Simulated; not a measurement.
# In6TeO12 (R-3): O_i (6-fold void), q = 0, part 2 of 2

How does the lattice of In6TeO12 (R-3) respond to O_i (6-fold void) at charge 0, and which states lie at the filling edge? The model is a cell of 57 host atoms with 1 O put in.

Plane-wave PAW DFT, LDA and r2SCAN; relaxation and single points of a defect supercell.

So far. Step 2 (Relaxing the atoms, LDA): Among the atoms that came to bonding distance: O49–O58 1.44 Å (from 2.18).

### Step 3. Single point on the relaxed structure

Level of this step: plane-wave PAW DFT, LDA; single point of a neutral defect supercell on the structure relaxed with LDA.

This run also reports how far each state near the gap is spread.

q0.point/input.yaml reads:

```yaml
crystal:
  checkpoint: "../q0.relax_smeared.run"
  host: checkpoint
basis:
  ecutwfc: 420
  xc_grid: 2
hamiltonian:
  xc: lda
kpoints:
  mp_grid: { grid: [1, 1, 1] }
scf:
  occupations: { method: fermi_dirac, width: 0.01 }
  max_iter: 80
output:
  forces: true
  eigenvalues: true
  charged_corrections:
    epsilon: [4.84, 4.84, 4.75]
    static_epsilon: [15.58, 15.58, 14.15]
    defect_position: [0.0, 1.0, 0.5]
  eigenstates: { localisation: true }
  populations: true
  band_densities: [{ bands: [v1, v1] }, { bands: [c1, c1] }]
  write_density: true
  write_potential: true
  volumetric_format: npy
checkpoint:
  write: "../q0.point.run"
  compress: false
  write_wavefunctions: false
  write_every: 100000
```

On the command line:

```
$ dft run input.yaml --threads 4 --pin off --max-ram 6594MiB --backend cpu --events-out ev --progress --plain --runs-dir out
```

Numbers of over 12 decimals in the logs are rounded to 6 here.

The program printed:

```text
[...]
crystal.checkpoint: the structure is that of <dir>, a `relax` run, at its step 15: its result, under lda at a charge of 0 e; 58 atoms read, 0 with a starting moment; no density is read with it (checkpoint.read); crystal.structure_sha256 for this input is
[...]
Crystal: 58 atoms, lattice volume = 682.384 Å³
Basis set: ecut = 420 eV, 13385 PW (Γ), exchange–correlation on 128×128×120 points (8 copies of the dense FFT grid, shifted against one another)
Bands: 310, of which v1, the nominal top of the filled ones, is band 252 counted from 1 (251 counted from 0)
Symmetry: 1 space group operations
[...]
k-points: 1
[...]
SCF iter   1: F=—  HF=-139247.795720 eV  |F-HF|=—  |Δ(HF+E_count)|=         —  Δρ=1.90e-2  dr2=1.99e0  ethr=1.77e-3  ⟨swp⟩=6.0  Hψ=1270  notcnv=0  defer=5
[...]
SCF iter  10: F=-139247.174006 eV  HF=-139247.174006 eV  |F-HF|=8.91e-9  |Δ(HF+E_count)|=   1.61e-8  Δρ=2.43e-6  dr2=3.44e-8  ethr=1.98e-11  ⟨swp⟩=15.0  Hψ=2557  notcnv=0
SCF 1 converged in 10 iterations: F = -139247.174006 eV  dr2 = 3.44e-8
[...]
SCF converged after 10 iterations
Free energy (F): -139247.174006 eV
[...]
Internal energy: -139247.174006 eV  (E = F + TS)
E sigma→0 (E₀):  -139247.174006 eV
Fermi energy:    10.356709 eV
[...]
--- Forces (eV/Å), atoms counted from 1 ---
  atom   1  In     0.00083179     0.00057014     0.00293506
  atom   2  In    -0.00312735    -0.00064871     0.00079149
  atom   3  In     0.00230220    -0.00069054    -0.00217061
  atom   4  In    -0.00784886     0.00006958     0.00144729
  [... 13 atoms left out ...]
  atom  18  In     0.00313212     0.00014579     0.00115233
  [... 14 atoms left out ...]
  atom  33  O      0.00066309    -0.00049414     0.00288855
  [... 2 atoms left out ...]
  atom  36  O     -0.00282359     0.00149323     0.00087410
  [... 2 atoms left out ...]
  atom  39  O     -0.00176274    -0.00081743    -0.00014713
  atom  40  O     -0.00164247     0.00207823     0.00035976
  [... 8 atoms left out ...]
  atom  49  O      0.00744834     0.00149728    -0.00301079
  [... 5 atoms left out ...]
  atom  55  O     -0.00096988    -0.00198556     0.00040070
  [... 2 atoms left out ...]
  atom  58  O     -0.00736446    -0.00251530    -0.00097649
  max |Σ_I F_I| component: 8.38e-6 eV/Å
--- Band table (eV) ---
[...]
--- Löwdin populations: 58 sites ---
  site symbol       q [e]
     0     In     11.8682
     1     In     11.8656
     2     In     11.8652
     3     In     11.8333
  [... 13 atoms left out ...]
    17     In     11.8503
  [... 14 atoms left out ...]
    32      O      6.7115
  [... 2 atoms left out ...]
    35      O      6.7119
  [... 2 atoms left out ...]
    38      O      6.7103
    39      O      6.7074
  [... 8 atoms left out ...]
    48      O      6.3509
  [... 5 atoms left out ...]
    54      O      6.7128
  [... 2 atoms left out ...]
    57      O      6.3820
  spilling = 0.004199 (of n_electrons = 504.000000)
--- Band densities, each state counted as filled ---
  window                                       electrons  max residual (eV)  cut levels
  bands: [v1, v1]                               2.000000            8.9e-10           0
  bands: [c1, c1]                               2.000000             8.6e-5           0
```

It took 8.2 s on 4 threads of Arm Neoverse V2, shared host; peak memory 0.9 GiB; 30 s of CPU time.

States next to the filling edge at the first k-point, on the run's own zero (eigenstates.tsv). The participation number counts the atoms that a state is spread over, of 58; bands count from 0.

```tsv
spin	band	energy (eV)	occupation	participation	largest share on	share
both	246	9.207	2.00	23.9	O40	0.08
both	247	9.226	2.00	23.7	O51	0.09
both	248	9.266	2.00	17.5	O57	0.12
both	249	9.395	2.00	22.9	O38	0.08
both	250	9.640	2.00	5.7	O58	0.29
both	251	9.882	2.00	3.7	O58	0.47
both	252	10.832	0.00	56.3	Te19	0.03
both	253	13.304	0.00	17.1	Te19	0.14
both	254	13.459	0.00	16.9	Te20	0.15
both	255	14.102	0.00	32.2	Te19	0.07
both	256	14.226	0.00	20.4	O58	0.14
```

Under LDA at the zone centre alone, the highest filled state is spread over 4 of 58 atoms, and the lowest empty one, 0.95 eV above it, is spread over 56 of 58 atoms.

Löwdin populations of the atoms near the centre, and their excess over far atoms of the same element, which can also hold differences between inequivalent host sites (the log counts sites from 0):

```tsv
atom	distance from the centre (Å)	electrons	excess
O58	1.64	6.382	-0.357
O40	2.18	6.707	-0.032
O33	2.19	6.712	-0.027
O39	2.21	6.710	-0.029
O36	2.26	6.712	-0.027
O55	2.28	6.713	-0.026
O49	2.43	6.351	-0.388
In18	2.52	11.850	-0.016
```

Smooth density of the highest filled band in the ac plane at fractional y = 1.000, through the centre, with atoms of In and Te and O within 0.45 Å of it.

Ten steps, logarithmic in the rise over the least value, from '0' (0.0 Å⁻³) to '9' (1.6 Å⁻³), each cell a mean:
```
00000000000000000000000000
00001000000000000000000000
00000000000000000000000000
00000000000000000000000000
00000000000000000000000000
00000000000000000000000000
00000000000000000000000000
00000011000000000000000000
00000010000000000000000000
00000010000000000000000000
00000232100000000000000000
01100464200000000000000000
13431586100000000000000000
24662377410000000000000000
25773177520000000000000000
01798234310000000000000000
03787301100000000000000000
02454200000000000000000000
00121000000000000000000000
00000000000000000000000000
00000000000000000000000000
00000000000000000000000000
00000000000000000000000000
00000000000000000000000000
```
Columns run along a (9.4 Å), rows up along c (8.9 Å). Atoms in or near the plane, at fractional coordinates: In at (0.21, 0.66), In at (0.79, 0.36), Te at (0.00, 0.01), O at (0.84, 0.12), O at (0.80, 0.61), O at (0.15, 0.89), O at (0.25, 0.43), O at (0.10, 0.36).

Smooth density of the lowest empty band in the ac plane at fractional y = 1.000, through the centre, with atoms of In and Te and O within 0.45 Å of it.

Values in units of 1e-2 Å⁻³, 13 rows by 16 columns, each cell a mean:
```
 0.8  0.6  1.6  0.4  0.2  0.5  0.5  0.3  0.1  0.0  0.1  0.3  0.2  0.1  0.7  1.0
 0.7  0.3  3.2  0.5  0.2  0.4  0.4  0.2  0.1  0.1  0.1  0.2  0.1  0.0  0.1  0.5
 0.2  0.1  0.1  0.3  0.4  0.2  0.1  0.2  0.4  0.4  0.4  0.3  0.1  0.1  0.1  0.1
 0.3  0.4  0.6  0.5  0.6  0.3  0.1  0.3  0.6  0.4  0.5  0.2  0.1  0.0  0.2  0.2
 0.3  0.5  0.6  0.1  0.5  0.4  0.2  0.3  0.6  0.6  0.5  0.3  2.3  0.5  0.1  0.3
 0.2  0.3  0.4  0.4  0.3  0.2  0.1  0.2  0.4  0.5  0.3  0.3  2.2  0.5  0.1  0.2
 0.1  0.1  0.1  0.1  1.2  0.3  0.1  0.2  0.2  0.3  0.3  0.3  0.2  0.2  0.2  0.1
 0.2  1.5  0.1  0.1  3.4  0.7  0.2  0.3  0.3  0.2  0.4  0.6  0.1  0.5  0.4  0.1
 0.3  2.8  0.2  0.1  0.1  0.2  0.3  0.4  0.3  0.1  0.3  0.5  0.0  0.5  0.4  0.1
 0.0  0.1  0.0  0.1  0.3  0.4  0.4  0.4  0.3  0.1  0.1  0.5  0.6  0.4  0.2  0.1
 0.2  0.1  0.1  0.2  0.3  0.3  0.2  0.2  0.2  0.1  0.2  0.3  0.1  0.5  0.2  0.1
 1.4  0.7  0.2  0.2  0.3  0.2  0.0  0.1  0.2  0.4  0.5  0.3  0.2  3.3  0.8  0.9
-0.3  1.3  0.2  0.1  0.3  0.3  0.1  0.1  0.2  0.3  0.4  0.3  0.1  0.2  0.6  0.2
```
Columns run along a (9.4 Å), rows up along c (8.9 Å). Atoms in or near the plane, at fractional coordinates: In at (0.21, 0.66), In at (0.79, 0.36), Te at (0.00, 0.01), O at (0.84, 0.12), O at (0.80, 0.61), O at (0.15, 0.89), O at (0.25, 0.43), O at (0.10, 0.36).

Electrostatic potential energy in the ac plane at fractional y = 1.000, through the centre, with atoms of In and Te and O within 0.45 Å of it. With pseudopotentials it is smooth inside the atoms' cores, unlike the true potential.

Ten even steps from '0' (-30 eV) to '9' (16 eV), each cell a mean:
```
97466788767899987788998569
54520178877899988889999745
67720069888999999999999876
89862489999999999999999998
99998888999998888899999999
99987556899987545799999999
99974112689986212689999999
99972000489985202588679999
99973001489987424783016999
99986324789998767882005999
99998777899999988996348999
99999756899999999998889999
99998301599999999876678999
99645100488889999742136899
96101312676678999620004899
95002778863257998620004899
98547999852247899741026899
99999999864458999876568999
99999999987788999998888999
99999999999999999999634899
67899999999999999998300576
54689999999999988888401554
97479998888899986678866559
99479998767899876678998589
```
Columns run along a (9.4 Å; values clipped at the 3rd and 97th percentile), rows up along c (8.9 Å). Atoms in or near the plane, at fractional coordinates: In at (0.21, 0.66), In at (0.79, 0.36), Te at (0.00, 0.01), O at (0.84, 0.12), O at (0.80, 0.61), O at (0.15, 0.89), O at (0.25, 0.43), O at (0.10, 0.36).

### Step 4. Levels and charges at this geometry, r2SCAN

r2SCAN on the same structure is run to see how far the result rests on the functional, though not on the errors that semilocal functionals share. This run also reports how far each state near the gap is spread.

q0.r2scan/input.yaml, as its differences from q0.point/input.yaml of step 3:

```diff
@@ -4,6 +4,6 @@
 basis:
-  ecutwfc: 420
+  ecutwfc: 500
   xc_grid: 2
 hamiltonian:
-  xc: lda
+  xc: r2scan
 kpoints:
@@ -26,4 +26,5 @@
   volumetric_format: npy
+  elf: true
 checkpoint:
-  write: "../q0.point.run"
+  write: "../q0.r2scan.run"
   compress: false
```

The program printed:

```text
[...]
Crystal: 58 atoms, lattice volume = 682.384 Å³
Basis set: ecut = 500 eV, 17313 PW (Γ), exchange–correlation on 144×144×144 points (8 copies of the dense FFT grid, shifted against one another)
Bands: 310, of which v1, the nominal top of the filled ones, is band 252 counted from 1 (251 counted from 0)
Symmetry: 1 space group operations
[...]
k-points: 1
[...]
SCF iter   1: F=—  HF=-143032.415638 eV  |F-HF|=—  |Δ(HF+E_count)|=         —  Δρ=1.23e-2  dr2=7.89e-1  dr2_τ=2.64e0  ethr=1.77e-3  ⟨swp⟩=6.0  Hψ=1319  notcnv=0  defer=6
[...]
SCF iter   9: F=-143033.506552 eV  HF=-143033.506552 eV  |F-HF|=8.93e-9  |Δ(HF+E_count)|=   7.09e-8  Δρ=2.38e-6  dr2=3.66e-8  dr2_τ=4.03e-9  ethr=1.98e-11  ⟨swp⟩=16.0  Hψ=2499  notcnv=0
SCF 1 converged in 9 iterations: F = -143033.506552 eV  dr2 = 3.66e-8
[...]
SCF converged after 9 iterations
Free energy (F): -143033.506552 eV
[...]
[... 5 atoms left out ...]
  atom  55  O     -0.00070574    -0.03584580    -0.03995114
  [... 2 atoms left out ...]
  atom  58  O     -0.46978804    -0.03888101    -0.22278456
  max |Σ_I F_I| component: 4.30e-3 eV/Å
--- Band table (eV) ---
[...]
--- Löwdin populations: 58 sites ---
  site symbol       q [e]
     0     In     11.7233
     1     In     11.7212
     2     In     11.7204
     3     In     11.6833
  [... 13 atoms left out ...]
    17     In     11.7047
  [... 14 atoms left out ...]
    32      O      6.7985
  [... 2 atoms left out ...]
    35      O      6.7985
  [... 2 atoms left out ...]
    38      O      6.7974
    39      O      6.7950
  [... 8 atoms left out ...]
    48      O      6.4101
  [... 5 atoms left out ...]
    54      O      6.7999
  [... 2 atoms left out ...]
    57      O      6.4306
  spilling = 0.004395 (of n_electrons = 504.000000)
--- Band densities, each state counted as filled ---
  window                                       electrons  max residual (eV)  cut levels
  bands: [v1, v1]                               2.000000             1.4e-9           0
  bands: [c1, c1]                               2.000000             1.4e-4           0
[key lines of the parts left out:]
Fermi energy:    10.715300 eV
```

Wall time 14 s (4 threads); peak memory 1.3 GiB.

Under r2SCAN at the zone centre alone the largest force component on this structure is 0.47 eV/Å, so it isn't at rest in these settings.

Under r2SCAN at the zone centre alone, the highest filled state is spread over 4 of 58 atoms, and the lowest empty one, 1.65 eV above it, is spread over 56 of 58 atoms.

Smooth density of the highest filled band in the ac plane at fractional y = 1.000, through the centre, with atoms of In and Te and O within 0.45 Å of it.

Ten steps, logarithmic in the rise over the least value, from '0' (0.0 Å⁻³) to '9' (1.5 Å⁻³), each cell a mean:
```
00000000000000000000000000
00001000000000000000000000
00000000000000000000000000
00000000000000000000000000
00000000000000000000000000
00000000000000000000000000
00000000000000000000000000
00000011000000000000000000
00000010000000000000000000
00000010000000000000000000
00000232100000000000000000
01101465200000000000000000
13431586100000000000000000
25762377410000000000000000
25773277520000000000000000
01798234310000000000000000
03787301100000000000000000
02454200000000000000000000
00121000000000000000000000
00000000000000000000000000
00000000000000000000000000
00000000000000000000000000
00000000000000000000000000
00000000000000000000000000
```
Columns run along a (9.4 Å), rows up along c (8.9 Å). Atoms in or near the plane, at fractional coordinates: In at (0.21, 0.66), In at (0.79, 0.36), Te at (0.00, 0.01), O at (0.84, 0.12), O at (0.80, 0.61), O at (0.15, 0.89), O at (0.25, 0.43), O at (0.10, 0.36).

From the caveats of place-levels on the LDA run of this state at the zone centre alone, each cut to its opening words:

- charge 0: its only k-point is the zone centre, where a defect's energies can be off by tenths of an eV or more
- charge 0: its alignment with the host at atomic sites is doubtful: the mean over the far sites moves by -0.0793 eV from their farther parts to their nearer, more than [...]
- charge 0: the far atoms show a dipole or second moment of the defect's charge, for which the correction takes or leaves out 0.067 eV: further moments aren't read, and [...]
- charge 0: its displacements don't fall off away from the defect: farther atoms stand 0.03 Å off the host's places

### Step 5. Results

```
charge                                                                 : 0
total moment                                                           : none, the run has no spin polarisation
energy gained in the first finished relaxation of this state as set up : 4.10 eV, from the start as set up
largest displacement from the places given at the start (LDA)          : 1.65 Å
neighbours of O58 (LDA)                                                : O 1.44, In 2.07, In 2.10, O 2.67, O 2.71, O 2.71 Å
highest filled state at the first k-point (LDA, zone centre alone)     : spread over 4 of 58 atoms
lowest empty state at the first k-point (LDA, zone centre alone)       : 0.95 eV above it, spread over 56 of 58 atoms
highest filled state at the first k-point (r2SCAN, zone centre alone)  : spread over 4 of 58 atoms
lowest empty state at the first k-point (r2SCAN, zone centre alone)    : 1.65 eV above it, spread over 56 of 58 atoms
```

**Reading.** At charge 0 the cell relaxes by 4.10 eV from its start (a figure that depends in part on that start) in its first finished relaxation; after the last one (LDA) atoms stand up to 1.65 Å from the places given at the start; at the first k-point (LDA, zone centre alone) the highest filled state is spread over 4 of 58 atoms and the lowest empty one lies 0.95 eV above it. place-levels (LDA) holds charge 0 at 0 μB (lowest) and 2 μB (1.43 eV over the lowest), and puts (+1/0) at 0.32 eV and (0/−1) at 2.03 eV (no change of the lowest state) above the valence top, with a gap of 1.33 eV. The energy fell by 4.102 eV from the randomly displaced start; against the sites as typed, O58 ends farthest off, by 1.65 Å, once the mean shift is taken out. O58 ends 1.64 Å from where it was put, so the defect's name tells the start alone. Fixed occupations did not converge here, and a width of 0.01 eV did. Keep in mind (LDA results): sampling at the zone centre alone can move energies of charged and open-shell states by tenths of an eV or more in cells of this size; the images are only 8.9 Å apart; LDA makes the gap too small and tends to spread out bound carriers; spin–orbit coupling, which can matter with heavy atoms, is left out.

[Logs are printed without paths, hosts, clocks, repeated set-up lines and the standing remarks that a program may print on its own settings, such as how far it seeks lower states.]

[Hosts, paths, dates, database ids (printed as entryN), source tags and the programs' standing remarks are cut or masked in the printed files.]

[A defect's name tells the site on which it was built; relaxed atoms can leave that site.]

[For some hosts the program warned that the k-mesh of the response run may be too coarse for force constants and the static dielectric constant; such warnings are not shown here.]
